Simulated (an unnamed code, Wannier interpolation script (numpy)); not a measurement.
## LaZn: spin Hall conductivity from Wannier functions

How well does LaZn turn a charge current into a spin current?

Calculated with the unnamed code; PBE, plane waves, spinors with spin–orbit coupling; Wannier interpolation.

Most raw output is cut from this account.

### Step 1. Starting point

Symmetry: Pm-3m, No. 221, cubic system. Conventional cell: a = 3.750 Å, b = 3.750 Å, c = 3.750 Å, α = 90.00°, β = 90.00°, γ = 90.00°. Nearest to La lie 8 Zn at 3.25 Å. Zn has 8 La at 3.25 Å nearest. Farther neighbours are not listed.

The cell is taken from the Crystallography Open Database. 

### Step 2. Self-consistent run

A spin Hall current needs spin–orbit coupling here, so the states are spinors from the start. The run fixes the density and the energy scale for the windows of the Wannier step. A path through the zone is solved too, as a test for the model.

The input, input.yaml:

```yaml
crystal:
  lattice:
    - [3.75, 0.0, 0.0]
    - [0.0, 3.75, 0.0]
    - [0.0, 0.0, 3.75]
  atoms:
    - { symbol: La, position: [0.5, 0.5, 0.5] }
    - { symbol: Zn, position: [0.0, 0.0, 0.0] }
kpoints:
  mp_grid: { grid: [6, 6, 6] }
  band_path:
    path:
      - [0.0, 0.0, 0.0]
      - [0.0, 0.5, 0.0]
      - [0.5, 0.5, 0.0]
      - [0.0, 0.0, 0.0]
      - [0.5, 0.5, 0.5]
      - [0.0, 0.5, 0.0]
    npoints: 15
scf:
  occupations: { method: fermi_dirac, width: 0.05 }
  n_extra_bands: 37
  max_iter: 120
hamiltonian:
  xc: pbe
magnetization:
  noncollinear: true
  spin_orbit: true
output:
  write_bands: true
  eigenvalues: true
checkpoint:
  write: ck
```

Launch:

```bash
> dft run input.yaml --threads 4 --pin off --max-ram 9216MiB --backend cpu --events-out ev --progress --plain --runs-dir out
```

It took 14 s on 4 threads of Arm Neoverse V1, shared host; peak memory 0.64 GiB.

Read from the output:

| Property | Result |
| --- | --- |
| Fermi energy | 10.74 eV |

The run, held to time reversal, converged; its Fermi energy lies at 10.74 eV on this program's zero.

### Step 3. The Wannier set

The dense sums are done on a tight-binding model made from this coarse mesh. The frozen window covers the Fermi energy, where the model has to be best; the outer window reaches high to give the trial orbitals states to project on.

Trial orbitals: La 6s, La 6p, La 5d, La 4f, Zn 4s, Zn 4p and Zn 3d (50 spinor functions). The windows are counted from the Fermi energy of the run before: outer to 28.1 eV above it, frozen to 3.0 eV.

input.yaml, the sections that differ from step 2:

```yaml
kpoints:
  mp_grid: { grid: [6, 6, 6] }
checkpoint:
  read: ck
output:
  wannier:
    kmesh: [4, 4, 4]
    projections:
      - { species: La, l: s, shell: 6 }
      - { species: La, l: p, shell: 6 }
      - { species: La, l: d, shell: 5 }
      - { species: La, l: f, shell: 4 }
      - { species: Zn, l: s, shell: 4 }
      - { species: Zn, l: p, shell: 4 }
      - { species: Zn, l: d, shell: 3 }
    seedname: w
    disentanglement:
      window: [3.49, 38.82]
      frozen_window: [3.49, 13.74]
      conv_tol: 1.0e-07
      mix: 0.5
    minimise: true
    conv_tol: 1.0e-05
    max_iter: 1500
    write_tb: true
# crystal, scf, hamiltonian, magnetization: as in step 2
```

The job ended after 23 s (4 threads; peak memory 0.73 GiB; 75 s of CPU time).

Read from the output:

| Property | Result |
| --- | --- |
| gauge-invariant spread | 44.86 Å² |
| total spread | 56.67 Å² |
| line searches of the spread | 67 |
| subspace iterations | 50 |
| mean miss of frozen states between mesh points | 0.002316 eV |

The run warns that some states missed the solver's threshold; the test on the path below shows whether that reached the model.

### Step 4. Sums over the zone

Now the model is summed over the zone. Several meshes show the convergence; the finer ones use the symmetry of the state to skip equivalent points.

A script picks the subspace from the projections, lowers the spread by a short descent, and takes spin and orbital operators from the orthonormalised projections. Pairs of states closer than 0.02 eV are damped in the spin and orbital sums (the key broadening serves the optics alone). Meshes are rounded to multiples of the Wannier mesh, and the results are averaged over the point group, which imposes its zeros and equalities. The tops of the windows are set anew from the energies on the Wannier mesh. The key l_leaves_out drops the listed p shells from the orbital operator. 

The input, berry.in:

```
seed = w
model = projections
fermi_energy = 10.74026
temperature = 300
threads = 4
electrons = 15
meshes = 20 20 20  44 44 44  68 68 68
reduce_mesh = true
outer_window = 3.49 34.90
frozen_window = 3.49 13.74
subspace_iterations = 15
spread_steps = 150
start = atomic
l_leaves_out = 2 6  # p shells of the metals
broadening = 0.2
bands_file = bands.tsv
path = 0 0 0  0 0.5 0  0.5 0.5 0  0 0 0  0.5 0.5 0.5  0 0.5 0
check_window = 1.5
```

Launch:

```bash
> python berry.py berry.in
```

Wall time 72 s (4 threads); peak memory 0.52 GiB; 3.1 min of CPU time.

Counting electrons on the dense mesh moves the Fermi energy by +43 meV from the typed one; the mesh and smearing of the self-consistent run and the miss of the model all enter. All sums of the script use the moved value.

The model follows the run's bands within 1.5 eV of the Fermi energy to 17 meV r.m.s. and 75 meV at worst, inside the 50 and 400 meV that were set as limits.

Wannier model against the run's bands. The electronic bands at the labelled points (eV, zero at the Fermi level of the self-consistent run; # counts the bands kept):

| point | #2 | #3 | #4 | #5 | #6 | #7 | #8 | #9 |
| --- | --- | --- | --- | --- | --- | --- | --- | --- |
| Γ | -5.99 | -0.37 | -0.37 | -0.37 | -0.37 | 1.67 | 1.67 | 1.67 |
| 0.47 of the way | -5.18 | -0.39 | -0.39 | -0.18 | -0.18 | 1.46 | 1.46 | 1.60 |
| X | -3.25 | -2.50 | -2.50 | 0.13 | 0.13 | 1.15 | 1.15 | 1.24 |
| 0.53 of the way | -3.78 | -1.29 | -1.28 | 0.57 | 0.57 | 0.98 | 0.98 | 1.55 |
| M | -4.16 | 0.38 | 0.38 | 0.42 | 0.42 | 0.62 | 0.62 | 1.71 |
| 0.47 of the way | -4.29 | -0.85 | -0.85 | 0.42 | 0.43 | 1.03 | 1.03 | 1.56 |
| Γ | -5.99 | -0.37 | -0.37 | -0.37 | -0.37 | 1.67 | 1.67 | 1.67 |
| 0.47 of the way | -4.17 | -0.11 | -0.10 | -0.04 | -0.03 | 0.76 | 0.76 | 1.36 |
| R | -2.06 | -2.05 | -2.05 | -2.05 | -2.05 | -1.54 | -1.54 | 1.83 |
| 0.53 of the way | -3.61 | -1.04 | -1.04 | -0.72 | -0.72 | 1.38 | 1.38 | 1.61 |
| X | -3.25 | -2.50 | -2.50 | 0.13 | 0.13 | 1.15 | 1.15 | 1.24 |

The same for DFT:

| point | #2 | #3 | #4 | #5 | #6 | #7 | #8 | #9 |
| --- | --- | --- | --- | --- | --- | --- | --- | --- |
| Γ | -5.99 | -0.37 | -0.37 | -0.37 | -0.37 | 1.67 | 1.67 | 1.67 |
| X | -3.25 | -2.50 | -2.50 | 0.13 | 0.13 | 1.15 | 1.15 | 1.24 |
| M | -4.16 | 0.38 | 0.38 | 0.42 | 0.42 | 0.62 | 0.62 | 1.71 |
| Γ | -5.99 | -0.37 | -0.37 | -0.37 | -0.37 | 1.67 | 1.67 | 1.67 |
| R | -2.06 | -2.05 | -2.05 | -2.05 | -2.05 | -1.54 | -1.54 | 1.83 |
| X | -3.25 | -2.50 | -2.50 | 0.13 | 0.13 | 1.15 | 1.15 | 1.24 |

On the meshes from coarse to fine the spin Hall component z:xy at 300 K reads 446, 430 and 432 (hbar/e) S/cm. The last step changes it by under 1 %, so at the Fermi energy the sum has settled for this model.

T = 300 K, mesh [68, 68, 68]. Table of spin Hall conductivity, z:xy = x:yz = y:zx by shift of the Fermi energy, zero at the neutral filling:

| shift of the Fermi energy (eV) | spin Hall conductivity, z:xy = x:yz = y:zx ((hbar/e) S/cm) |
| --- | --- |
| -1.50 | 12 |
| -1.35 | 20 |
| -1.20 | 33.1 |
| -1.05 | 120 |
| -0.95 | 222 |
| -0.80 | 262 |
| -0.65 | 282 |
| -0.50 | 310 |
| -0.35 | 361 |
| -0.20 | 439 |
| -0.05 | 468 |
| 0.00 | 432 |
| 0.05 | 347 |
| 0.20 | 99.6 |
| 0.35 | 11.9 |
| 0.50 | -44.1 |
| 0.65 | -130 |
| 0.80 | -64.8 |
| 0.95 | -81.7 |
| 1.05 | -251 |
| 1.20 | -139 |
| 1.35 | 227 |
| 1.50 | 390 |

### Step 5. A check by hand

The volume an atom is 26.37 Å³, and its cube root, d = 2.98 Å, serves as a length scale. One conductance quantum over that length gives (e²/h)/d = 3.874×10⁻⁵ S / 2.98×10⁻⁸ cm = 1300 S/cm. The computed 432 (ħ/e) × S/cm is 0.33 of that. For a sample with a resistivity of 50 μΩ cm (σ = 2×10⁴ S/cm, a value assumed for the example) the spin Hall angle, θ = (2e/ħ) σ_s/σ, would be 2 × 432/20000 = 4.3 %; authors who leave out the factor 2 quote half of that.

### Step 6. Outcome

| Property | Result |
| --- | --- |
| spin Hall conductivity z:xy (spin:current,field) at 300 K | 432 (hbar/e) S/cm |
| Wannier functions | 50, miss along the path 17 meV r.m.s. near the Fermi energy |

The spin Hall conductivity z:xy is 432 (hbar/e) S/cm, a sizeable value. Within ±1.0 eV this spin Hall component is largest in size, about 468, with the Fermi energy shifted by -0.05 eV, and it changes sign in that range; away from zero shift the mesh wasn't checked. Only the intrinsic part is computed; wherever there are carriers, scattering adds side-jump and skew parts of either sign.

[Logs and program files are shortened in this print: banners, set-up blocks, solver, clock and traceback lines can be left out without a mark of their own.]

[Logs are printed without paths, hosts, clocks, repeated set-up lines and the standing remarks that a program may print on its own settings, such as how far it seeks lower states.]

[Hosts, paths, dates, database ids (printed as entryN), source tags and the programs' standing remarks are cut or masked in the printed files.]

[Where a cell is said to come from a database of computed structures, the database is the Materials Project.]

[Lattice constants of own cells that a recipe calls measured were typed without a cited source.]
